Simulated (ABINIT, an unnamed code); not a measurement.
Planning a run of ABINIT 10.8.3 on Ca2H6Ru (Fm-3m). The input:

```
acell 3*1.0 Angstrom
rprim 
  -0.000000000000 3.596686060000 3.596686060000
  3.596686060000 -0.000000000000 3.596686060000
  3.596686060000 3.596686060000 -0.000000000000
ntypat 3
znucl 20 1 44
natom 9
typat 1 1 2 2 2 2 2 2 3
xred 
  0.750000000000 0.750000000000 0.750000000000
  0.250000000000 0.250000000000 0.250000000000
  0.762900690000 0.762900690000 0.237099310000
  0.237099310000 0.762900690000 0.237099310000
  0.762900690000 0.237099310000 0.237099310000
  0.237099310000 0.237099310000 0.762900690000
  0.762900690000 0.237099310000 0.762900690000
  0.237099310000 0.762900690000 0.762900690000
  0.000000000000 0.000000000000 0.000000000000
pp_dirpath "pseudos"
pseudos "Ca.upf, H.upf, Ru.upf"
ecut 40
ngkpt 2 2 2
nshiftk 1
shiftk 0 0 0
kptopt 1
chksymbreak 0
istwfk *1
occopt 1
irdwfk 1
optdriver 3
nband 172
ecuteps 6.5
inclvkb 2
awtr 1
symchi 1
indata_prefix "in"
outdata_prefix "out"
tmpdata_prefix "tmp"
```

```sh
OMP_NUM_THREADS=1 mpirun -n 4 abinit run.abi > log
```

Q: Estimate wall time and host memory on 4 MPI ranks of Intel Xeon Platinum 8488C (Sapphire Rapids), shared host.

It took 32 s; on shared hardware allow 16 s to 65 s. Peak host memory was 1.5 GiB.

[Paths, hosts, dates, memory and timing lines, banners, echoed tables and standing remarks are left out of the program output.]

[Logs are printed without paths, hosts, clocks, repeated set-up lines and the standing remarks that a program may print on its own settings, such as how far it seeks lower states.]

[Runs of the session that timed out or met a known fault of the program may be left out.]

[Hosts, paths, dates, database ids (printed as entryN), source tags and the programs' standing remarks are cut or masked in the printed files.]

[G0W0 gaps are taken among the corrected bands and points alone; a level outside them can change the order at an edge.]

[Where the unnamed code stands beside ABINIT at settings called matched, ABINIT's density can come from a denser mesh and the files from another edition; pairs whose starting gaps differed by over 0.03 eV were left out, so agreement reads better than it is.]
